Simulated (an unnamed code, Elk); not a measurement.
**Optical response of a layer of SiSe2 (model structure)**

A sheet has no bulk dielectric constant, so the results for SiSe2 (model structure) are given per area. The structure is a model built here, which may or may not match a known phase. The cell is first relaxed with the unnamed code.

Program: Elk 11.2.3 (patched build). Level of theory: DFT, PBE, all-electron APW+lo, Dirac cores, scalar-relativistic bands, independent-particle optical response without local fields. Results are calculated unless marked as measured.

## (1) The structure

The cell holds 3 atoms: 2 Se and 1 Si. Its edges and angles: a = 3.558 Å, b = 3.558 Å, c = 29.505 Å, α = 90.0°, β = 90.0°, γ = 120.0°. All Sn replaced by Si in a single layer of SnSe2. Vacuum lies along c. The height across the vacuum is the one that the program set for its solve, not the one typed.

## (2) Relaxation

Spectra hang on bond lengths, so the cell is first brought to its minimum.

This step: DFT, PBE, plane-wave PAW, default files, scalar-relativistic, relaxation (unnamed code).

Contents of input.yaml:

```yaml
crystal:
  lattice:
    - [3.5576036888, 2.9e-09, 0.0]
    - [-1.7788018469, 3.0809751696, 0.0]
    - [0.0, 0.0, 19.055728]
  atoms:
    - { symbol: Se, position: [0.3333333333, 0.6666666667, 0.42515242] }
    - { symbol: Se, position: [0.6666666667, 0.3333333333, 0.57484758] }
    - { symbol: Si, position: [0.0, 0.0, 0.5] }
  periodic: [true, true, false]
kpoints:
  mp_grid: { grid: [7, 7, 1] }
scf:
  occupations: { method: fermi_dirac, width: 0.05 }
hamiltonian:
  xc: pbe
output:
  forces: true
  stress: true
relax:
  f_tol: 0.02
  max_steps: 50
  cell: {}
```

Started as:

```sh
dft run input.yaml --threads 4 --pin off --max-ram 8192MiB --backend cpu --events-out ev --progress --plain --runs-dir out
```

Numbers of over 12 decimals in the logs are rounded to 6 here.

The log of the run:

```text
Warning: crystal.periodic: the lattice vector that does not repeat stood 0.000° off the slab's normal, 19.056 Å along it as the deck builds it. The run solves the slab on a vector along the normal, 29.505 Å long, with every atom where it was (on the deck's vector they left 16.20 Å outside them, and the widest stretch free of ions among them is 1.43 Å). A fractional position that the run reports is one of the run's ce [...]
crystal.periodic: the lattice vector that does not repeat stood 0.000° off the slab's normal, 19.056 Å along it as the deck builds it. The run solves the slab on a vector along the normal, 29.505 Å long, with every atom where it was (on the deck's vector they left 16.20 Å outside them, and the widest stretch free of ions among them is 1.43 Å). A fractional position that the run reports is one of the run's cell, which [...]
Engine: dft, aarch64-unknown-linux-gnu
Pseudopotentials: kind: paw
Pseudopotential: Se, paw, valence charge 16, recommended cutoff 420 eV (normal), Se.paw
Pseudopotential: Si, paw, valence charge 4, recommended cutoff 420 eV (normal), Si.paw
Functional definition: PBE
  parameter kappa = 0.804
  parameter beta = 0.066725
  exchange = pbe_x(kappa = kappa, mu = beta*pi^2/3)
  correlation = pbe_c(beta = beta)
Crystal: 3 atoms, lattice volume = 323.402 Å³
Basis set: ecut = 420 eV, 6273 PW (Γ), exchange–correlation on 48×48×400 points (8 copies of the dense FFT grid, shifted against one another)
Bands: 22, of which v1, the nominal top of the filled ones, is band 18 counted from 1 (17 counted from 0)
Symmetry: 12 space group operations
Space group: P-3m1 (ITA 164), of the structure as read, at distance tolerance 6.9e-5 Å
k-points: 8 of 49
Non-local potential: Se, projectors of the file, l = 0: 2, l = 1: 2, l = 2: 3, l = 3: 1
Non-local potential: Si, projectors of the file, l = 0: 2, l = 1: 2, l = 2: 2
PAW form: soft (Blöchl's): semilocal exchange-correlation on the pseudo side does not see the compensation charge
PAW one-centre angular grid: Se, 590 points (default); XC on 64 Gauss nodes
PAW one-centre angular grid: Si, 110 points (default); XC on 64 Gauss nodes
Initial density: superposition of atomic densities (neutral atoms: chi_scale 0, normalization atom), corrected by the library's trained network
Initial wavefunctions: pseudopotential atomic-orbital guess
Functional: x = pbe(κ = 0.804, μ = 0.219515), c = pbe(β = 0.066725)
SCF iter   1: F=—  HF=-11574.943959 eV  |F-HF|=—  |Δ(HF+E_count)|=         —  Δρ=8.87e-4  dr2=5.23e-3  ethr=1.77e-3  ⟨swp⟩=12.1  Hψ=1224  notcnv=0
preconditioner: auto → none  [insulator: Δε(μ)=0.674 eV  Ē_g=9.862 eV  σ=0.050 eV  W_gap=1.00  n_scr=16 (ndim 8)  ℏωp=8.3 eV  f_vac=0.773  D(μ)=0.01/eV (n_scr^D=0)  ε∞_Penn≈1.7]
SCF iter   2: F=—  HF=-11574.941861 eV  |F-HF|=—  |Δ(HF+E_count)|=   2.10e-3  Δρ=5.63e-4  dr2=2.67e-3  ethr=1.45e-5  ⟨swp⟩=3.9  Hψ=422  notcnv=0
SCF iter   3: F=—  HF=-11574.941703 eV  |F-HF|=—  |Δ(HF+E_count)|=   1.58e-4  Δρ=2.95e-4  dr2=3.25e-4  ethr=7.41e-6  ⟨swp⟩=2.8  Hψ=278  notcnv=0
SCF iter   4: F=—  HF=-11574.942100 eV  |F-HF|=—  |Δ(HF+E_count)|=   3.97e-4  Δρ=1.14e-4  dr2=3.12e-5  ethr=9.04e-7  ⟨swp⟩=3.0  Hψ=284  notcnv=0
SCF iter   5: F=—  HF=-11574.942139 eV  |F-HF|=—  |Δ(HF+E_count)|=   3.91e-5  Δρ=3.13e-5  dr2=1.95e-6  ethr=8.66e-8  ⟨swp⟩=3.4  Hψ=288  notcnv=0
SCF iter   6: F=—  HF=-11574.942145 eV  |F-HF|=—  |Δ(HF+E_count)|=   5.79e-6  Δρ=4.51e-6  dr2=1.22e-7  ethr=5.41e-9  ⟨swp⟩=3.1  Hψ=318  notcnv=0
SCF iter   7: F=-11574.942145 eV  HF=-11574.942145 eV  |F-HF|=2.26e-9  |Δ(HF+E_count)|=   3.60e-8  Δρ=1.53e-6  dr2=1.10e-8  ethr=2.78e-10  ⟨swp⟩=6.4  Hψ=761  notcnv=0
SCF 1 converged in 7 iterations: F = -11574.942145 eV  dr2 = 1.10e-8
  greatest PAW one-centre occupation: 1.000 electrons in one spin orbital (limit 2), on the Se atom at site 1 (counted from 0), in its partial waves of l = 2
relax step   1: F+E_penalty+E_count = -11574.94214466 eV  Δ(F+E_penalty+E_count) = +0.000e0 eV  max|allowed force component| = 1.087e-2 eV/Å  Δτ_max = 0.0000 Å  P = -1.468 N/m  Ω = 323.402 Å³  fix = [c, alpha, beta]  reactions: c +0.000 N/m  (7 SCF iters, dr2 threshold 1.00e-7 eV, accepted)
Crystal: 3 atoms, lattice volume = 313.862 Å³
Basis set: ecut = 420 eV, 6141 PW (Γ), exchange–correlation on 48×48×400 points (8 copies of the dense FFT grid, shifted against one another)
Initial density: handed on by an earlier stage of this run
Initial wavefunctions: those handed on with the density
iter 1 solved again at ethr=1.24e-5 eV; its pass at ethr=3.10e-3 eV (dr2=4.46e-3 eV) is discarded
SCF iter   1: F=—  HF=-11574.951898 eV  |F-HF|=—  |Δ(HF+E_count)|=         —  Δρ=9.77e-4  dr2=5.04e-3  ethr=1.24e-5  ⟨swp⟩=3.0  Hψ=1298  notcnv=0
preconditioner: auto → none  [insulator: Δε(μ)=0.556 eV  Ē_g=9.932 eV  σ=0.050 eV  W_gap=0.99  n_scr=16 (ndim 8)  ℏωp=8.4 eV  f_vac=0.769  D(μ)=0.04/eV (n_scr^D=0)  ε∞_Penn≈1.7]
SCF iter   2: F=—  HF=-11574.950551 eV  |F-HF|=—  |Δ(HF+E_count)|=   1.35e-3  Δρ=5.09e-4  dr2=1.78e-3  ethr=1.24e-5  ⟨swp⟩=3.0  Hψ=305  notcnv=0
SCF iter   3: F=—  HF=-11574.950308 eV  |F-HF|=—  |Δ(HF+E_count)|=   2.43e-4  Δρ=2.54e-4  dr2=6.59e-4  ethr=4.94e-6  ⟨swp⟩=3.0  Hψ=283  notcnv=0
SCF iter   4: F=—  HF=-11574.950161 eV  |F-HF|=—  |Δ(HF+E_count)|=   1.48e-4  Δρ=7.70e-5  dr2=1.03e-5  ethr=1.83e-6  ⟨swp⟩=3.0  Hψ=260  notcnv=0
SCF iter   5: F=—  HF=-11574.950149 eV  |F-HF|=—  |Δ(HF+E_count)|=   1.14e-5  Δρ=2.37e-5  dr2=2.03e-6  ethr=2.87e-8  ⟨swp⟩=3.2  Hψ=306  notcnv=0
SCF iter   6: F=-11574.950149 eV  HF=-11574.950149 eV  |F-HF|=1.17e-8  |Δ(HF+E_count)|=   5.73e-8  Δρ=2.82e-6  dr2=1.07e-8  ethr=8.33e-10  ⟨swp⟩=4.8  Hψ=969  notcnv=0
SCF 2 converged in 6 iterations: F = -11574.950149 eV  dr2 = 1.07e-8
relax step   2: F+E_penalty+E_count = -11574.95014917 eV  Δ(F+E_penalty+E_count) = -8.005e-3 eV  max|allowed force component| = 2.705e-1 eV/Å  Δτ_max = 0.0311 Å  P = -0.113 N/m  Ω = 313.862 Å³  energy of the carried Pulay correction = +1.458e-4 eV  fix = [c, alpha, beta]  reactions: c -0.000 N/m  (6 SCF iters, dr2 threshold 3.00e-7 eV, accepted)
Crystal: 3 atoms, lattice volume = 308.798 Å³
Basis set: ecut = 420 eV, 6009 PW (Γ), exchange–correlation on 48×48×400 points (8 copies of the dense FFT grid, shifted against one another)
iter 1 solved again at ethr=2.39e-5 eV; its pass at ethr=3.10e-3 eV (dr2=8.60e-3 eV) is discarded
SCF iter   1: F=—  HF=-11574.927783 eV  |F-HF|=—  |Δ(HF+E_count)|=         —  Δρ=1.72e-3  dr2=1.01e-2  ethr=2.39e-5  ⟨swp⟩=3.4  Hψ=1294  notcnv=0
preconditioner: auto → none  [insulator: Δε(μ)=0.672 eV  Ē_g=10.214 eV  σ=0.050 eV  W_gap=1.00  n_scr=16 (ndim 8)  ℏωp=8.5 eV  f_vac=0.773  D(μ)=0.01/eV (n_scr^D=0)  ε∞_Penn≈1.7]
SCF iter   2: F=—  HF=-11574.925846 eV  |F-HF|=—  |Δ(HF+E_count)|=   1.94e-3  Δρ=7.28e-4  dr2=3.19e-3  ethr=2.39e-5  ⟨swp⟩=2.2  Hψ=263  notcnv=0
SCF iter   3: F=—  HF=-11574.925468 eV  |F-HF|=—  |Δ(HF+E_count)|=   3.78e-4  Δρ=4.50e-4  dr2=1.28e-3  ethr=8.86e-6  ⟨swp⟩=3.5  Hψ=313  notcnv=0
SCF iter   4: F=—  HF=-11574.925253 eV  |F-HF|=—  |Δ(HF+E_count)|=   2.15e-4  Δρ=1.07e-4  dr2=1.90e-5  ethr=3.56e-6  ⟨swp⟩=2.4  Hψ=245  notcnv=0
SCF iter   5: F=—  HF=-11574.925200 eV  |F-HF|=—  |Δ(HF+E_count)|=   5.35e-5  Δρ=1.56e-5  dr2=1.70e-6  ethr=5.28e-8  ⟨swp⟩=4.2  Hψ=402  notcnv=0
SCF iter   6: F=-11574.925199 eV  HF=-11574.925199 eV  |F-HF|=1.01e-9  |Δ(HF+E_count)|=   2.87e-7  Δρ=2.90e-6  dr2=2.17e-8  ethr=8.33e-10  ⟨swp⟩=7.5  Hψ=761  notcnv=0
SCF 3 converged in 6 iterations: F = -11574.925199 eV  dr2 = 2.17e-8
relax step   3: F+E_penalty+E_count = -11574.92519927 eV  Δ(F+E_penalty+E_count) = +2.495e-2 eV  max|allowed force component| = 5.774e-1 eV/Å  Δτ_max = 0.0566 Å  P = +1.844 N/m  Ω = 308.798 Å³  energy of the carried Pulay correction = +2.249e-4 eV  fix = [c, alpha, beta]  (6 SCF iters, dr2 threshold 3.00e-7 eV, rejected (line search))
[...]
relax step   4: F+E_penalty+E_count = -11574.95593473 eV  Δ(F+E_penalty+E_count) = -5.786e-3 eV  max|allowed force component| = 7.626e-3 eV/Å  Δτ_max = 0.0217 Å  P = -0.064 N/m  Ω = 315.064 Å³  energy of the carried Pulay correction = +1.272e-4 eV  fix = [c, alpha, beta]  reactions: c -0.000 N/m  (9 SCF iters, accepted)
[...]
relax step   5: F+E_penalty+E_count = -11574.95596227 eV  Δ(F+E_penalty+E_count) = -2.754e-5 eV  max|allowed force component| = 3.548e-4 eV/Å  Δτ_max = 0.0003 Å  P = +0.000 N/m  Ω = 314.756 Å³  energy of the carried Pulay correction = +1.319e-4 eV  fix = [c, alpha, beta]  reactions: c +0.000 N/m  (5 SCF iters, dr2 threshold 6.28e-9 eV, accepted)
Initial wavefunctions: pseudopotential atomic-orbital guess (no wavefunctions were taken with the density)
iter 1 solved again at ethr=5.18e-7 eV; its pass at ethr=3.10e-3 eV (dr2=1.87e-4 eV) is discarded
SCF iter   1: F=—  HF=-11574.955871 eV  |F-HF|=—  |Δ(HF+E_count)|=         —  Δρ=6.12e-6  dr2=2.52e-8  ethr=5.18e-7  ⟨swp⟩=5.4  Hψ=1845  notcnv=0
eigensolver tolerance schedule: the retry pair's looser diagonalisation over-reported the residual by 7408.42 of it (diagonalisation noise at an unbounded share of the residual, at the tolerance the schedule requests for it); recorded, not acted on — ethr = c·dr2/N_el stays at c = 1.0e-1
SCF iter   2: F=—  HF=-11574.955839 eV  |F-HF|=—  |Δ(HF+E_count)|=   3.12e-5  Δρ=3.46e-6  dr2=3.43e-8  ethr=7.00e-11  ⟨swp⟩=5.2  Hψ=580  notcnv=0
SCF iter   3: F=—  HF=-11574.955839 eV  |F-HF|=—  |Δ(HF+E_count)|=   1.88e-8  Δρ=2.14e-6  dr2=3.05e-8  ethr=7.00e-11  ⟨swp⟩=3.5  Hψ=313  notcnv=0
SCF iter   4: F=—  HF=-11574.955839 eV  |F-HF|=—  |Δ(HF+E_count)|=   2.93e-9  Δρ=9.06e-7  dr2=4.81e-10  ethr=7.00e-11  ⟨swp⟩=2.2  Hψ=228  notcnv=0
SCF iter   5: F=—  HF=-11574.955839 eV  |F-HF|=—  |Δ(HF+E_count)|=   1.95e-9  Δρ=8.34e-8  dr2=1.09e-11  ethr=1.00e-12  ⟨swp⟩=8.1  Hψ=1263  notcnv=0
SCF iter   6: F=-11574.955839 eV  HF=-11574.955839 eV  |F-HF|=1.82e-11  |Δ(HF+E_count)|=  1.27e-11  Δρ=2.86e-8  dr2=3.73e-12  ethr=1.00e-12  ⟨swp⟩=7.0  Hψ=823  notcnv=0
SCF 6 converged in 6 iterations: F = -11574.955839 eV  dr2 = 3.73e-12
relax step   6: F+E_penalty+E_count = -11574.95583936 eV  Δ(F+E_penalty+E_count) = +1.229e-4 eV  max|allowed force component| = 3.747e-4 eV/Å  Δτ_max = 0.0000 Å  P = -0.000 N/m  Ω = 314.756 Å³  fix = [c, alpha, beta]  reactions: c -0.000 N/m  stress off target by 4.11e-4 N/m on what of the cell is left free  SCF on the basis re-selected at this cell (its energy is not comparable with the rows above)  (6 SCF iters)
basis re-selected at this cell: Δ(F+E_penalty+E_count) = +1.229e-4 eV, ΔP = -0.001 N/m vs the last step (what re-selecting the basis moved, of the pressure what is left beyond the Pulay correction that the steps carried, after the strain that the cell walked since its last selection, with what the two solves' SCF thresholds leave and, on support functions, any second-order correction that the steps lacked; it is no m [...]
SCF converged after 6 iterations
Free energy (F): -11574.955839 eV
Harris-Foulkes:  -11574.955839 eV  (|F-HF|=1.82e-11)
Internal energy: -11574.955458 eV  (E = F + TS)
E sigma→0 (E₀):  -11574.955649 eV
Entropy (-TS):   -0.000382 eV (-0.127 meV/atom)
Fermi energy:    -5.350680 eV
--- Per-component energies (eV) ---
  E_band       = -1233.868470
  E_kinetic    = 279.883191
  E_local      = -67842.483028  (includes V_loc(G=0)·N_el)
  E_nonlocal   = -1167.929678
  E_hartree    = 33652.563024
  E_xc         = -264.391299
  E_vxc        = -244.260501  (∫ρ·V_xc dr)
  E_paw        = -4334.903783  (= ΣΔE_a)
  E_vpaw       = 435.796911  (= ΣTr[D̂ρ^β])
  E_aug_tail   = -0.001209  (compensation charges beyond the density's cutoff)
  E_ewald      = 28102.307322
  E_smearing   = -0.000382  (= −TS)
  E_closure    = -0.000000  (closes the sum)
  Σ components = -11574.955839   (vs F -11574.955839, Δ=0.00e0)
--- Forces (eV/Å), atoms counted from 1 ---
  atom   1  Se     0.00000000    -0.00000000    -0.00037474
  atom   2  Se    -0.00000000     0.00000000     0.00037474
  atom   3  Si     0.00000000     0.00000000     0.00000000
  max |Σ_I F_I| component: 4.63e-18 eV/Å
--- 2D stress c σ (N/m, compression-positive) ---
       -0.000411       0.000000      -0.000000
        0.000000      -0.000411       0.000000
       -0.000000       0.000000      -0.000000
  P = ½ c Tr σ = -0.0004 N/m
--- Relaxed structure (5 steps of the walk, 4 accepted, 1 SCFs on fresh bases) ---
  F+E_penalty+E_count = -11574.95583936 eV   max|allowed force component| = 3.747e-4 eV/Å   (the final SCF, on the basis selected at the relaxed cell)
  cell:  # Å, volume = 314.7560 Å³
    - [3.509726, 2.8544366730215536e-9, 0]
    - [-1.754863, 3.039511, 0]
    - [0, 0, 29.505101]
  atoms:
    - { symbol: Se, position: [0.333333, 0.666667, 0.274273] }
    - { symbol: Se, position: [0.666667, 0.333333, 0.371573] }
    - { symbol: Si, position: [0, 0, 0.322923] }
```

Run time: 5 s. Hardware: 4 threads of Arm Neoverse V2, shared host; peak memory 0.56 GiB; 18 s of CPU time.

With the open boundary the program solves in a cell lengthened to 29.5 Å along the normal; volumes below are of that cell.

The steps of the relaxation:

| step | energy less that of the first step (eV) | largest force component (eV/Å) | volume (Å³) |
| --- | --- | --- | --- |
| 1 | 0.0000 | 0.0109 | 323.40 |
| 2 | -0.0080 | 0.2705 | 313.86 |
| 3 | 0.0169 | 0.5774 | 308.80 |
| 4 | -0.0138 | 0.0076 | 315.06 |
| 5 | -0.0138 | 0.0004 | 314.76 |
| 6* | -0.0137 | 0.0004 | 314.76 |

Relaxation steps marked * repeat the geometry before them on a plane-wave basis chosen anew for their cell, so energy and pressure can jump there. Relaxation step 3 was tried and not accepted.

The run keeps the 12 symmetry operations that it works with, so distortions that break them were not tested.

| cell as run | before | after | change |
| --- | --- | --- | --- |
| a (Å) | 3.558 | 3.510 | -1.3 % |
| b (Å) | 3.558 | 3.510 | -1.3 % |

The relaxed structure:

```
Se Si
1.0
     3.50973    0.00000    0.00000
    -1.75486    3.03951    0.00000
     0.00000    0.00000   29.50510
Se Si
2 1
Direct
  0.33333 0.66667 0.27427
  0.66667 0.33333 0.37157
  0.00000 0.00000 0.32292
```

The relaxation ends with a largest force component of 3.8e-4 eV/Å.

(Continued in part 2 of 2.)

[Machine, clock and banner lines and Python warnings are left out of the logs.]

[Logs are printed without paths, hosts, clocks, repeated set-up lines and the standing remarks that a program may print on its own settings, such as how far it seeks lower states.]

[Hosts, paths, dates, database ids (printed as entryN), source tags and the programs' standing remarks are cut or masked in the printed files.]
